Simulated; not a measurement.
# ZnSe (Stilleite, F-43m) under biaxial strain in the (001) plane

Aim: how do the optical modes of ZnSe (Stilleite, F-43m) shift and split under this strain?

Calculated with an electronic-structure code; DFT LDA, scalar-relativistic, plane waves, PAW; PAW set soft_1.

### 1. Set-up

Symmetry: F-43m, No. 216, cubic system. Conventional cell: a = 5.668 Å, b = 5.668 Å, c = 5.668 Å, α = 90.00°, β = 90.00°, γ = 90.00°. Zn has 4 Se at 2.45 Å nearest. Se has 4 Zn at 2.45 Å nearest. Farther neighbours and most contacts between anions are not listed.

### 2. Relaxation

Harmonic phonons are second derivatives at a point where the forces vanish, and they are wanted at zero stress, so atoms and cell are relaxed first.

input.yaml

```yaml
crystal:
  lattice:
    - [0.0, 2.8338, 2.8338]
    - [2.8338, 0.0, 2.8338]
    - [2.8338, 2.8338, 0.0]
  atoms:
    - { symbol: Zn, position: [0.0, 0.0, 0.0] }
    - { symbol: Se, position: [0.75, 0.75, 0.75] }
kpoints:
  mp_grid: { grid: [8, 8, 8] }
hamiltonian:
  xc: lda
  pseudopotentials: { kind: paw, paw: { folder: soft_1 }, xc_functional: pbe }
scf:
  occupations: { method: gaussian, width: 0.02 }
output:
  forces: true
  stress: true
  eigenvalues: true
relax:
  adjacent_minimum: "off"
  f_tol: 0.005
  max_steps: 80
  cell: { stress_tol: 0.05 }
```

On the command line:

```
$ dft run input.yaml --threads 4 --pin off --max-ram 10240MiB --backend cpu --events-out ev --progress --plain --runs-dir out
```

Numbers of over 12 decimals in the logs are rounded to 6 here.

The log of the run:

```text
Engine: dft, aarch64-unknown-linux-gnu
Pseudopotentials: kind: paw
Pseudopotential: Zn, paw, valence charge 12, recommended cutoff 420 eV (normal), soft_1/Zn.paw
Pseudopotential: Se, paw, valence charge 16, recommended cutoff 420 eV (normal), soft_1/Se.paw
Functional definition: SPW92
  exchange = slater_x
  correlation = pw_c
Crystal: 2 atoms, lattice volume = 45.513 Å³
Basis set: ecut = 420 eV, 893 PW (Γ)
Bands: 18, of which v1, the nominal top of the filled ones, is band 14 counted from 1 (13 counted from 0)
Symmetry: 24 space group operations
Space group: F-43m (ITA 216), of the structure as read, at distance tolerance 3.6e-5 Å
k-points: 29 of 512 (time reversal used)
Non-local potential: Zn, projectors of the file, l = 0: 2, l = 1: 2, l = 2: 3, l = 3: 1
Non-local potential: Se, projectors of the file, l = 0: 2, l = 1: 2, l = 2: 3, l = 3: 1
PAW form: soft (Blöchl's): semilocal exchange-correlation on the pseudo side does not see the compensation charge
PAW frozen core: Zn, regenerated for the run's functional, and the local potential with it (the file was generated under x = pbe(κ = 0.804, μ = 0.219515), c = pbe(β = 0.066725))
PAW frozen core: Se, regenerated for the run's functional, and the local potential with it (the file was generated under x = pbe(κ = 0.804, μ = 0.219515), c = pbe(β = 0.066725))
PAW one-centre angular grid: Zn, 590 points (default); XC on 64 Gauss nodes
PAW one-centre angular grid: Se, 590 points (default); XC on 64 Gauss nodes
Initial density: superposition of atomic densities (chi_scale 0.1, normalization cell, long waves kept (reshape's long-wave potential 0.00 eV rms))
Initial wavefunctions: pseudopotential atomic-orbital guess
Functional: x = slater, c = lda
SCF iter   1: F=—  HF=-8631.193117 eV  |F-HF|=—  |Δ(HF+E_count)|=         —  Δρ=5.91e-2  dr2=1.02e0  ethr=3.10e-3  ⟨swp⟩=6.0  Hψ=2823  notcnv=0
preconditioner: auto → none  [insulator: Δε(μ)=0.970 eV  Ē_g=12.766 eV  σ=0.020 eV  W_gap=1.00  n_scr=14 (ndim 8)  ℏωp=23.4 eV  f_vac=0.060  D(μ)=0.00/eV (n_scr^D=0)  ε∞_Penn≈4.3]
SCF iter   2: F=—  HF=-8630.931880 eV  |F-HF|=—  |Δ(HF+E_count)|=   2.61e-1  Δρ=2.61e-2  dr2=1.99e-1  ethr=3.10e-3  ⟨swp⟩=3.0  Hψ=1208  notcnv=0
SCF iter   3: F=—  HF=-8630.841630 eV  |F-HF|=—  |Δ(HF+E_count)|=   9.03e-2  Δρ=1.14e-2  dr2=3.08e-2  ethr=7.10e-4  ⟨swp⟩=2.1  Hψ=1096  notcnv=0
SCF iter   4: F=—  HF=-8630.833768 eV  |F-HF|=—  |Δ(HF+E_count)|=   7.86e-3  Δρ=2.82e-3  dr2=2.01e-3  ethr=1.10e-4  ⟨swp⟩=2.1  Hψ=1107  notcnv=0
SCF iter   5: F=—  HF=-8630.833979 eV  |F-HF|=—  |Δ(HF+E_count)|=   2.11e-4  Δρ=1.07e-3  dr2=3.38e-4  ethr=7.16e-6  ⟨swp⟩=2.0  Hψ=899  notcnv=0
SCF iter   6: F=—  HF=-8630.834059 eV  |F-HF|=—  |Δ(HF+E_count)|=   7.99e-5  Δρ=5.72e-5  dr2=1.14e-6  ethr=1.21e-6  ⟨swp⟩=2.4  Hψ=928  notcnv=0
SCF iter   7: F=—  HF=-8630.834059 eV  |F-HF|=—  |Δ(HF+E_count)|=   2.06e-7  Δρ=1.94e-5  dr2=1.51e-7  ethr=3.57e-10  ⟨swp⟩=6.7  Hψ=2964  notcnv=0
SCF iter   8: F=-8630.834059 eV  HF=-8630.834059 eV  |F-HF|=6.50e-9  |Δ(HF+E_count)|=   5.63e-8  Δρ=6.50e-6  dr2=9.93e-9  ethr=3.57e-10  ⟨swp⟩=4.5  Hψ=1749  notcnv=0
SCF 1 converged in 8 iterations: F = -8630.834059 eV  dr2 = 9.93e-9
  greatest PAW one-centre occupation: 1.000 electrons in one spin orbital (limit 2), on the Se atom at site 1 (counted from 0), in its partial waves of l = 2
relax step   1: F+E_penalty+E_count = -8630.83405861 eV  Δ(F+E_penalty+E_count) = +0.000e0 eV  max|allowed force component| = 1.272e-16 eV/Å  Δτ_max = 0.0000 Å  P = -3.400 GPa  Ω = 45.513 Å³  (8 SCF iters, dr2 threshold 1.00e-7 eV, accepted)
Crystal: 2 atoms, lattice volume = 43.679 Å³
Basis set: ecut = 420 eV, 869 PW (Γ)
Initial density: handed on by an earlier stage of this run
Initial wavefunctions: those handed on with the density
iter 1 solved again at ethr=3.73e-6 eV; its pass at ethr=3.10e-3 eV (dr2=1.04e-3 eV) is discarded
SCF iter   1: F=—  HF=-8630.859866 eV  |F-HF|=—  |Δ(HF+E_count)|=         —  Δρ=1.41e-3  dr2=1.03e-3  ethr=3.73e-6  ⟨swp⟩=2.7  Hψ=3471  notcnv=0
preconditioner: auto → none  [insulator: Δε(μ)=1.195 eV  Ē_g=12.093 eV  σ=0.020 eV  W_gap=1.00  n_scr=14 (ndim 8)  ℏωp=23.8 eV  f_vac=0.088  D(μ)=0.00/eV (n_scr^D=0)  ε∞_Penn≈4.9]
SCF iter   2: F=—  HF=-8630.859547 eV  |F-HF|=—  |Δ(HF+E_count)|=   3.19e-4  Δρ=7.16e-4  dr2=1.56e-4  ethr=3.67e-6  ⟨swp⟩=2.9  Hψ=862  notcnv=0
SCF iter   3: F=—  HF=-8630.859529 eV  |F-HF|=—  |Δ(HF+E_count)|=   1.81e-5  Δρ=5.16e-4  dr2=7.28e-5  ethr=5.59e-7  ⟨swp⟩=2.0  Hψ=756  notcnv=0
SCF iter   4: F=—  HF=-8630.859497 eV  |F-HF|=—  |Δ(HF+E_count)|=   3.15e-5  Δρ=8.28e-5  dr2=1.45e-6  ethr=2.60e-7  ⟨swp⟩=2.0  Hψ=754  notcnv=0
SCF iter   5: F=-8630.859497 eV  HF=-8630.859497 eV  |F-HF|=8.75e-9  |Δ(HF+E_count)|=   4.70e-8  Δρ=1.05e-5  dr2=3.86e-8  ethr=7.14e-10  ⟨swp⟩=6.1  Hψ=2492  notcnv=0
SCF 2 converged in 5 iterations: F = -8630.859497 eV  dr2 = 3.86e-8
relax step   2: F+E_penalty+E_count = -8630.85949722 eV  Δ(F+E_penalty+E_count) = -2.544e-2 eV  max|allowed force component| = 4.452e-17 eV/Å  Δτ_max = 0.0000 Å  P = -0.866 GPa  Ω = 43.679 Å³  energy of the carried Pulay correction = +4.408e-4 eV  (5 SCF iters, dr2 threshold 2.00e-7 eV, accepted)
Crystal: 2 atoms, lattice volume = 43.085 Å³
iter 1 solved again at ethr=5.19e-7 eV; its pass at ethr=3.10e-3 eV (dr2=1.45e-4 eV) is discarded
SCF iter   1: F=—  HF=-8630.861142 eV  |F-HF|=—  |Δ(HF+E_count)|=         —  Δρ=4.84e-4  dr2=1.14e-4  ethr=5.19e-7  ⟨swp⟩=3.4  Hψ=3406  notcnv=0
preconditioner: auto → none  [insulator: Δε(μ)=1.252 eV  Ē_g=12.155 eV  σ=0.020 eV  W_gap=1.00  n_scr=14 (ndim 8)  ℏωp=24.0 eV  f_vac=0.088  D(μ)=0.00/eV (n_scr^D=0)  ε∞_Penn≈4.9]
SCF iter   2: F=—  HF=-8630.861107 eV  |F-HF|=—  |Δ(HF+E_count)|=   3.46e-5  Δρ=2.38e-4  dr2=1.81e-5  ethr=4.09e-7  ⟨swp⟩=1.5  Hψ=649  notcnv=0
SCF iter   3: F=—  HF=-8630.861105 eV  |F-HF|=—  |Δ(HF+E_count)|=   2.39e-6  Δρ=1.59e-4  dr2=6.42e-6  ethr=6.46e-8  ⟨swp⟩=2.0  Hψ=769  notcnv=0
SCF iter   4: F=-8630.861102 eV  HF=-8630.861102 eV  |F-HF|=4.75e-8  |Δ(HF+E_count)|=   2.82e-6  Δρ=2.65e-5  dr2=1.59e-7  ethr=7.14e-10  ⟨swp⟩=4.3  Hψ=2694  notcnv=0
SCF 3 converged in 4 iterations: F = -8630.861102 eV  dr2 = 1.59e-7
relax step   3: F+E_penalty+E_count = -8630.86110187 eV  Δ(F+E_penalty+E_count) = -1.605e-3 eV  max|allowed force component| = 2.978e-17 eV/Å  Δτ_max = 0.0000 Å  P = +0.091 GPa  Ω = 43.085 Å³  energy of the carried Pulay correction = +5.874e-4 eV  (4 SCF iters, dr2 threshold 2.00e-7 eV, accepted)
[...]
relax step   4: F+E_penalty+E_count = -8630.86110361 eV  Δ(F+E_penalty+E_count) = -1.738e-6 eV  max|allowed force component| = 3.730e-17 eV/Å  Δτ_max = 0.0000 Å  P = -0.002 GPa  Ω = 43.141 Å³  energy of the carried Pulay correction = +5.735e-4 eV  (4 SCF iters, dr2 threshold 2.07e-8 eV, accepted)
Initial wavefunctions: pseudopotential atomic-orbital guess (no wavefunctions were taken with the density)
iter 1 solved again at ethr=1.11e-7 eV; its pass at ethr=3.10e-3 eV (dr2=3.11e-5 eV) is discarded
SCF iter   1: F=—  HF=-8630.860506 eV  |F-HF|=—  |Δ(HF+E_count)|=         —  Δρ=9.13e-5  dr2=1.14e-6  ethr=1.11e-7  ⟨swp⟩=3.4  Hψ=4457  notcnv=0
preconditioner: auto → none  [insulator: Δε(μ)=1.247 eV  Ē_g=12.143 eV  σ=0.020 eV  W_gap=1.00  n_scr=14 (ndim 8)  ℏωp=24.0 eV  f_vac=0.093  D(μ)=0.00/eV (n_scr^D=0)  ε∞_Penn≈4.9]
SCF iter   2: F=—  HF=-8630.860506 eV  |F-HF|=—  |Δ(HF+E_count)|=   5.16e-7  Δρ=1.08e-4  dr2=2.16e-6  ethr=4.08e-9  ⟨swp⟩=2.0  Hψ=913  notcnv=0
SCF iter   3: F=—  HF=-8630.860506 eV  |F-HF|=—  |Δ(HF+E_count)|=   7.07e-7  Δρ=8.26e-5  dr2=1.73e-6  ethr=4.08e-9  ⟨swp⟩=2.0  Hψ=756  notcnv=0
SCF iter   4: F=—  HF=-8630.860505 eV  |F-HF|=—  |Δ(HF+E_count)|=   8.98e-7  Δρ=5.17e-6  dr2=5.97e-9  ethr=4.08e-9  ⟨swp⟩=2.0  Hψ=754  notcnv=0
SCF iter   5: F=—  HF=-8630.860505 eV  |F-HF|=—  |Δ(HF+E_count)|=  9.48e-10  Δρ=1.27e-6  dr2=3.00e-10  ethr=2.13e-11  ⟨swp⟩=2.1  Hψ=777  notcnv=0
SCF iter   6: F=-8630.860505 eV  HF=-8630.860505 eV  |F-HF|=1.82e-12  |Δ(HF+E_count)|=  4.00e-11  Δρ=1.35e-7  dr2=3.17e-12  ethr=1.00e-12  ⟨swp⟩=4.7  Hψ=2725  notcnv=0
SCF 5 converged in 6 iterations: F = -8630.860505 eV  dr2 = 3.17e-12
relax step   5: F+E_penalty+E_count = -8630.86050545 eV  Δ(F+E_penalty+E_count) = +5.982e-4 eV  max|allowed force component| = 4.799e-17 eV/Å  Δτ_max = 0.0000 Å  P = -0.001 GPa  Ω = 43.141 Å³  stress off target by 1.32e-3 GPa  SCF on the basis re-selected at this cell (its energy is not comparable with the rows above)  (6 SCF iters)
basis re-selected at this cell: Δ(F+E_penalty+E_count) = +5.982e-4 eV, ΔP = +0.000 GPa vs the last step (what re-selecting the basis moved, of the pressure what is left beyond the Pulay correction that the steps carried, after the strain that the cell walked since its last selection, with what the two solves' SCF thresholds leave and, on support functions, any second-order correction that the steps lacked; it is no m [...]
SCF converged after 6 iterations
Free energy (F): -8630.860505 eV
Harris-Foulkes:  -8630.860505 eV  (|F-HF|=1.82e-12)
Internal energy: -8630.860505 eV  (E = F + TS)
E sigma→0 (E₀):  -8630.860505 eV
Fermi energy:    7.581289 eV
--- Per-component energies (eV) ---
  E_band       = -384.550066
  E_kinetic    = 260.690699
  E_local      = -4768.654483  (includes V_loc(G=0)·N_el)
  E_nonlocal   = 471.746360
  E_hartree    = 2205.772135
  E_xc         = -163.143351
  E_vxc        = -143.022940  (∫ρ·V_xc dr)
  E_paw        = -3871.107932  (= ΣΔE_a)
  E_vpaw       = -616.853433  (= ΣTr[D̂ρ^β])
  E_aug_tail   = -0.000619  (compensation charges beyond the density's cutoff)
  E_ewald      = -2769.937818
  E_core_change = 3.774503  (= ΣΔE_core)
  E_smearing   = -0.000000  (= −TS)
  E_closure    = -0.000000  (closes the sum)
  Σ components = -8630.860505   (vs F -8630.860505, Δ=0.00e0)
--- Forces (eV/Å), atoms counted from 1 ---
  atom   1  Zn    -0.00000000     0.00000000     0.00000000
  atom   2  Se     0.00000000     0.00000000    -0.00000000
  max |Σ_I F_I| component: 8.90e-17 eV/Å
--- Stress (GPa, compression-positive) ---
       -0.001325       0.000000       0.000000
        0.000000      -0.001325       0.000000
        0.000000       0.000000      -0.001325
  P = ⅓ Tr σ = -0.0013 GPa (-0.013 kbar)
--- Band table (eV; the first three rows and the last of 29) ---
  k-point 0: bands = [... 10 lower, 0.5018, 6.9580, 6.9580, 6.9580, 8.2043, 12.6540, 12.6540, 12.6540]
  k-point 1: bands = [... 10 lower, 0.5000, 5.5432, 6.7882, 6.7882, 9.2300, 12.6069, 12.9272, 12.9272]
  k-point 2: bands = [... 10 lower, 0.5015, 3.7030, 6.4295, 6.4295, 9.6493, 13.3241, 13.3241, 13.5120]
  k-point 28: bands = [... 10 lower, 0.8476, 1.9407, 3.9332, 4.0000, 12.3062, 12.6439, 13.8860, 14.5191]
--- Relaxed structure (4 steps of the walk, 4 accepted, 1 SCFs on fresh bases) ---
  F+E_penalty+E_count = -8630.86050545 eV   max|allowed force component| = 4.799e-17 eV/Å   (the final SCF, on the basis selected at the relaxed cell)
  cell:  # Å, volume = 43.1406 Å³
    - [0, 2.783675, 2.783675]
    - [2.783675, 0, 2.783675]
    - [2.783675, 2.783675, 0]
  atoms:
    - { symbol: Zn, position: [0, 0, 0] }
    - { symbol: Se, position: [0.75, 0.75, 0.75] }
```

The job ended after 3.3 s (4 threads of Arm Neoverse V2, shared host; peak memory 0.35 GiB; 11 s of CPU time).

Step by step:

```
step  energy less that of the first step (eV)  largest force component (eV/Å)  pressure (GPa)  volume (Å³)
   1                                   0.0000                          0.0000           -3.40        45.51
   2                                  -0.0254                          0.0000           -0.87        43.68
   3                                  -0.0270                          0.0000            0.09        43.08
   4                                  -0.0270                          0.0000            0.00        43.14
  5*                                  -0.0264                          0.0000            0.00        43.14
```

Relaxation steps marked * repeat the geometry before them on a plane-wave basis chosen anew for their cell, so energy and pressure can jump there.

Forces are held to the 24 operations that the run works with; a distortion that breaks them can't arise in this run.

```
conventional cell, symmetrised  before  after  change
                         a (Å)   5.668  5.567  -1.8 %
                         b (Å)   5.668  5.567  -1.8 %
                         c (Å)   5.668  5.567  -1.8 %
              volume (Å³/atom)   22.76  21.57  -5.2 %
```

The relaxed structure:

```
Zn Se
1.0
     0.00000    2.78368    2.78368
     2.78368    0.00000    2.78368
     2.78368    2.78368    0.00000
Zn Se
1 1
Direct
  0.00000 0.00000 0.00000
  0.75000 0.75000 0.75000
```

Numbers from this step:

```yaml
pressure: -0.001325 GPa
gap_on_the_k_mesh: 1.246 eV
volume_per_atom: 21.57 Å³
```

In this step the volume went from 22.76 to 21.57 Å³/atom.

### 3. Tight relaxation

A first tight relaxation and response on 8×8×8 k points, not shown, drew a warning on the mesh, so the tight relaxation is repeated on 12×12×12 points.

input.yaml, the sections that differ from step 2:

```yaml
crystal:
  lattice:
    - [0.0, 2.7836754256, 2.7836754256]
    - [2.7836754256, 0.0, 2.7836754256]
    - [2.7836754256, 2.7836754256, 0.0]
  atoms:
    - { symbol: Zn, position: [0.0, 0.0, 0.0] }
    - { symbol: Se, position: [0.75, 0.75, 0.75] }
kpoints:
  mp_grid: { grid: [12, 12, 12] }
scf:
  occupations: { method: fixed }
relax:
  adjacent_minimum: "off"
  f_tol: 0.001
  max_steps: 60
  cell: { stress_tol: 0.01 }
# hamiltonian, output: as in step 2
```

The log of the run:

```text
[...]
Crystal: 2 atoms, lattice volume = 43.141 Å³
Basis set: ecut = 420 eV, 869 PW (Γ)
Bands: 18, of which v1, the nominal top of the filled ones, is band 14 counted from 1 (13 counted from 0)
Symmetry: 24 space group operations
[...]
k-points: 72 of 1728 (time reversal used)
[...]
k-point 71: bands = [... 10 lower, 0.8476, 1.9404, 3.9327, 3.9994, 12.3058, 12.6434, 13.8858, 14.5188]
--- Relaxed structure (1 steps of the walk, 1 accepted, 1 SCFs on fresh bases) ---
[...]
cell:  # Å, volume = 43.1406 Å³
    - [0.0, 2.7836754256, 2.7836754256]
    - [2.7836754256, 0.0, 2.7836754256]
    - [2.7836754256, 2.7836754256, 0.0]
  atoms:
    - { symbol: Zn, position: [0.0, 0.0, 0.0] }
    - { symbol: Se, position: [0.750000, 0.750000, 0.750000] }
[key lines of the parts left out:]
SCF converged after 6 iterations
Free energy (F): -8630.861497 eV
Fermi energy:    6.957139 eV
P = ⅓ Tr σ = -0.0024 GPa (-0.024 kbar)
```

Wall time 3.2 s (4 threads); peak memory 0.39 GiB; 12 s of CPU time.

Little changed from the start: no atom moved by 0.005 Å and no cell edge by 0.1 %.

Numbers from this step:

* pressure: -0.002380 GPa
* gap on the k-mesh: 1.247 eV

The forces vanish by symmetry and the pressure is -0.002 GPa, within the tolerances set. The cell now holds 21.57 Å³/atom.

(Part 1 of 3 ends here.)

[Logs are printed without paths, hosts, clocks, repeated set-up lines and the standing remarks that a program may print on its own settings, such as how far it seeks lower states.]

[Hosts, paths, dates, database ids (printed as entryN), source tags and the programs' standing remarks are cut or masked in the printed files.]
